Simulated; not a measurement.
# Quasiparticle gap of Cu2SO4 (layers cut from the bulk crystal)

Wanted: the fundamental gap of Cu2SO4 (layers cut from the bulk crystal) with a many-body correction, and what it costs.

Main program and level: unnamed code; PBE, then G0W0 on it, plane waves, PAW.

Most raw output is cut from this account.

In doubt: one-shot GW on d or f shells is unsure (step 3), so the values of those runs are not to be relied on.

## (1) The starting structure

The cell holds 7 atoms: 4 O, 2 Cu and 1 S. Cell: a = 5.799 Å, b = 4.504 Å, c = 26.800 Å, α = 90.0°, β = 90.0°, γ = 112.8°. It derives from Cu2SO4. Vacuum lies along c.

The structure was relaxed with PBE-D3(BJ). The runs that relaxed it are not among those shown. The default PAW set here is soft_2. Its files were made with PBE. The Coulomb interaction is cut off across the vacuum.

## (2) The PBE band structure

The cheap functional maps the bands first; the places of the edges decide which points the dearer methods must see.

This step: DFT, PBE, plane waves, PAW.

Contents of input.yaml:

```yaml
crystal:
  lattice:
    - [5.799407734, 0.0114263167, 0.0]
    - [-1.7570961877, 4.1469332413, 0.0]
    - [0.0, 0.0, 26.8]
  atoms:
    - { symbol: O, position: [0.7236074709, 0.551295545, 0.4664803265] }
    - { symbol: O, position: [0.0400105291, 0.330513455, 0.4664803265] }
    - { symbol: Cu, position: [0.381809, 0.4409045, 0.4728832445] }
    - { symbol: S, position: [0.881809, 0.4409045, 0.4999999081] }
    - { symbol: Cu, position: [0.381809, 0.9409045, 0.5271190773] }
    - { symbol: O, position: [0.0400086704, 0.7095060197, 0.5335196735] }
    - { symbol: O, position: [0.7236093296, 0.1723029803, 0.5335196735] }
  periodic: [true, true, false]
kpoints:
  mp_grid: { grid: [4, 6, 1] }
  band_path:
    path: [[0, 0, 0], [0.5, 0, 0], [0.5, 0.5, 0], [0, 0.5, 0], [0, 0, 0]]
    npoints: 10
hamiltonian:
  xc: pbe
scf:
  occupations: { method: fermi_dirac, width: 0.02 }
  n_extra_bands: 6
output:
  eigenvalues: true
  write_density: true
  write_potential: true
  elf: true
  volumetric_format: npy
```

Run with:

```sh
dft run input.yaml --threads 4 --pin off --max-ram 17510MiB --backend cpu --events-out ev --progress --plain --runs-dir out
```

Run time: 25 s. Hardware: 4 threads of Arm Neoverse V1, shared host; peak memory 1.3 GiB.

Numbers from this step:

```
filled bands                    : 34
gap                             : 2.098 eV
valence top at                  : X
conduction bottom at            : Γ
least direct gap                : 2.380 eV
cell height                     : 26.80 Å
thickness between outer atoms   : 1.797 Å
ionisation potential (top face) : 5.418 eV
electron affinity (top face)    : 3.319 eV
```

The gap is indirect, with the least direct gap 0.28 eV higher.

The electronic bands at the labelled points (eV, zero at the top of the highest nominally filled band):

```tsv
point	band 31	band 32	band 33	band 34	band 35	band 36	band 37	band 38
Γ	-1.10	-1.02	-1.01	-0.28	2.10	3.78	4.88	5.27
halfway	-1.08	-1.03	-0.88	-0.15	2.55	3.82	5.05	5.36
X	-1.00	-0.96	-0.89	0.00	3.27	3.89	4.84	5.59
halfway	-0.99	-0.97	-0.80	-0.21	2.93	3.80	4.58	5.46
S	-1.00	-0.82	-0.64	-0.60	2.78	3.33	4.82	5.06
halfway	-1.00	-0.79	-0.71	-0.58	2.90	3.19	4.56	5.33
Y	-1.00	-0.82	-0.64	-0.60	2.78	3.33	4.82	5.06
halfway	-1.07	-1.00	-0.82	-0.29	2.52	3.87	4.33	5.11
Γ	-1.10	-1.02	-1.01	-0.28	2.10	3.78	4.88	5.27
```

ELF in the ca plane at fractional y = 0.441, with atoms of Cu and S within 0.2 Å of it. It is the smooth field of the valence electrons, not physical close to the nuclei.

Ten even steps from '0' (0.00) to '9' (0.84), each cell a mean:
```
00000000000000000134686345210000000000000000
00000000000000000001352024200000000000000000
00000000000000000134686345210000000000000000
00000000000000001479998654310000000000000000
00000000000000001489987422210000000000000000
00000000000000000258986200000000000000000000
00000000000000000013332110000000000000000000
00000000000000000111232111000000000000000000
00000000000000001122694221000000000000000000
00000000000000001122695221000000000000000000
00000000000000000111232111000000000000000000
00000000000000000012332110000000000000000000
00000000000000000258996200000000000000000000
00000000000000001489987421110000000000000000
00000000000000001479998654310000000000000000
```
Columns run along c (16.0 Å, from fractional 0.19 to 0.78 of the cell), rows up along a (5.8 Å). Atoms in or near the plane, at fractional coordinates: Cu at (0.47, 0.38), S at (0.50, 0.88).

Electrostatic potential energy in the ca plane at fractional y = 0.441, with atoms of Cu and S within 0.2 Å of it. With pseudopotentials it is smooth inside the atoms' cores, unlike the true potential.

Ten even steps from '0' (-40 eV) to '9' (0 eV), each cell a mean:
```
99999999999999999999985100068999999999999999
99999999999999999999985000058999999999999999
99999999999999999999985000068999999999999999
99999999999999999999961223589999999999999999
99999999999999999999930267899999999999999999
99999999999999999999974689999999999999999999
99999999999999999999986678999999999999999999
99999999999999999999840137999999999999999999
99999999999999999998600006899999999999999999
99999999999999999998600006899999999999999999
99999999999999999999840037999999999999999999
99999999999999999999976678999999999999999999
99999999999999999999974689999999999999999999
99999999999999999999930277899999999999999999
99999999999999999999951223589999999999999999
```
Columns run along c (16.0 Å, from fractional 0.17 to 0.77 of the cell; values clipped at the 3rd and 97th percentile), rows up along a (5.8 Å). Atoms in or near the plane, at fractional coordinates: Cu at (0.47, 0.38), S at (0.50, 0.88).

## (3) The quasiparticle correction

Now the one-shot GW correction: screening in the RPA, then the self-energy of the levels asked for.

This step: G0W0 on PBE, plane waves, PAW.

input.yaml, the sections that differ from step 2:

```yaml
kpoints:
  mp_grid: { grid: [2, 4, 1] }
scf:
  occupations: { method: fixed }
  convergence: { dr2_threshold: 1.0e-10 }
gw:
  n_empty_bands: 442
  ecut_chi: 45.0
  qp_bands: [v2, c2]
  qp_kpoints: band_edges
  screening: { model: contour_deformation }
# crystal, hamiltonian: as in step 2
# output: removed
```

Run time: 2.9 min. Hardware: 4 threads; peak memory 6.5 GiB; 11 min of CPU time.

This step gave:

| Quantity | Value |
| --- | --- |
| bands summed | 476 |
| plane waves in the screening matrix | 447 |
| q-points in the mesh | 8 |
| G0W0 gap on the mesh | 4.964 eV |
| k of the valence top | -0.5, 0, 0 |
| k of the conduction bottom | 0, 0, 0 |
| starting gap on the mesh | 2.099 eV |
| Z at the valence top | 0.7213 |
| Z at the conduction bottom | 0.7811 |
| least direct G0W0 gap on the computed points | 5.316 eV |

The gap on the mesh goes from 2.10 eV to 4.96 eV, a correction of +2.86 eV. Between the two edge states, bare exchange in place of the xc potential would open the gap by 10.17 eV, and correlation takes back 7.30 eV.

Limits: finite bands, cutoff and mesh; coarse mesh for a sheet; d shell near the gap, gap tends to lie low. v1 is the top filled band, c1 the lowest empty one. Levels before and after the correction, in eV, zero at the valence-band top of each column:

```tsv
	conduction bottom	valence top
Kohn-Sham	2.10	0.00
G0W0	4.96	0.00
```

```tsv
	level	occupation	energy (eV)
Kohn-Sham	Γ v2	2	-1.007
Kohn-Sham	Γ v1	2	-0.282
Kohn-Sham	Γ c1	0	2.099
Kohn-Sham	Γ c2	0	3.779
Kohn-Sham	(-0.5 0 0) v2	2	-0.893
Kohn-Sham	(-0.5 0 0) v1	2	0.000
Kohn-Sham	(-0.5 0 0) c1	0	3.267
Kohn-Sham	(-0.5 0 0) c2	0	3.892
G0W0	Γ v2	2	-1.352
G0W0	Γ v1	2	-0.353
G0W0	Γ c1	0	4.964
G0W0	Γ c2	0	6.329
G0W0	(-0.5 0 0) v2	2	-1.311
G0W0	(-0.5 0 0) v1	2	0.000
G0W0	(-0.5 0 0) c1	0	6.238
G0W0	(-0.5 0 0) c2	0	6.484
```

How the two edges are built up, in eV (the quasiparticle level is the starting level plus Σx plus Σc less Vxc):

```tsv
run	edge	start	Σx	Σc	Vxc	Z	QP
G0W0	valence top	-5.42	-38.70	4.88	-32.42	0.72	-6.82
G0W0	conduction bottom	-3.32	-18.54	-2.42	-22.43	0.78	-1.86
```

## (4) Spin-orbit coupling

Spin-orbit coupling can split or shift the edges; a non-collinear run measures by how much.

This step: DFT, PBE with spin-orbit coupling, plane waves, PAW.

input.yaml, the sections that differ from step 3:

```yaml
kpoints:
  mp_grid: { grid: [4, 6, 1] }
  band_path:
    path: [[0.0, 0.0, 0.0], [0.5, 0.0, 0.0], [0.5, 0.5, 0.0], [0.0, 0.5, 0.0]]
    npoints: 1
scf:
  occupations: { method: fixed }
  n_extra_bands: 12
magnetization:
  noncollinear: true
  spin_orbit: true
output:
  eigenvalues: true
  write_density: true
  write_potential: true
  elf: true
  volumetric_format: npy
# crystal, hamiltonian: as in step 3
# gw: removed
```

Elapsed: 2.2 min, on 4 threads; peak memory 3.9 GiB.

This step gave:

```
gap                             : 2.092 eV
valence top at                  : X
conduction bottom at            : Γ
least direct gap                : 2.370 eV
cell height                     : 26.80 Å
thickness between outer atoms   : 1.797 Å
ionisation potential (top face) : 5.411 eV
electron affinity (top face)    : 3.319 eV
```

The gap stands −0.01 eV against PBE.

With spin-orbit coupling the PBE gap goes from 2.098 eV to 2.092 eV, a change of −0.006 eV, read at the same corners and edge points and on the mesh. Added to the G0W0 gap, 4.964 eV, it gives 4.957 eV.

## (5) Results

```
PBE gap                    : 2.10 eV, indirect
G0W0 gap on the mesh       : 4.96 eV, from k = (-0.500, 0.000, 0.000) to k = Γ
with the spin-orbit change : 4.96 eV
GW settings                : 2×4×1 mesh, 442 empty bands, screening to 45 eV
known limits               : not at the basis limit; coarse mesh for a sheet; d shell near the gap, gap tends to lie low
```

What this shows: G0W0 changes the gap by +2.86 eV, from 2.10 eV to 4.96 eV on the mesh: the valence edge shifts by −1.40 eV and the conduction edge by +1.47 eV on the run's own scale; in a sheet such absolute shifts are far from their band limit. Z is 0.72 and 0.78 at the edges, as usual for well-defined quasiparticles. The GW step took 2.9 min, about 7.1 times the 25 s of the PBE step. Bands and cutoff are finite, so the gap is not at the basis limit. The miss can reach some tenths of an eV and take either sign; the mesh is an error of its own. Mesh or cutoff lie under what a gap needs, so these runs test behaviour and cost; their gaps are not to be quoted. The mesh in the plane is coarse for a sheet; gap and any exciton binding can still move on denser ones. A d shell, filled or nearly so, lies near the gap. One-shot GW converges very slowly in bands there, not always from below, and on a semilocal start the gap tends to come out low; starts rich in exact exchange can overshoot instead.

[Paths, hosts, dates, memory and timing lines, banners, echoed tables and standing remarks are left out of the program output.]

[Logs are printed without paths, hosts, clocks, repeated set-up lines and the standing remarks that a program may print on its own settings, such as how far it seeks lower states.]

[Runs of the session that timed out or met a known fault of the program may be left out.]

[Cells called generated may have been cut or substituted from an entry of the Crystallography Open Database or the Materials Project.]

[Hosts, paths, dates, database ids (printed as entryN), source tags and the programs' standing remarks are cut or masked in the printed files.]
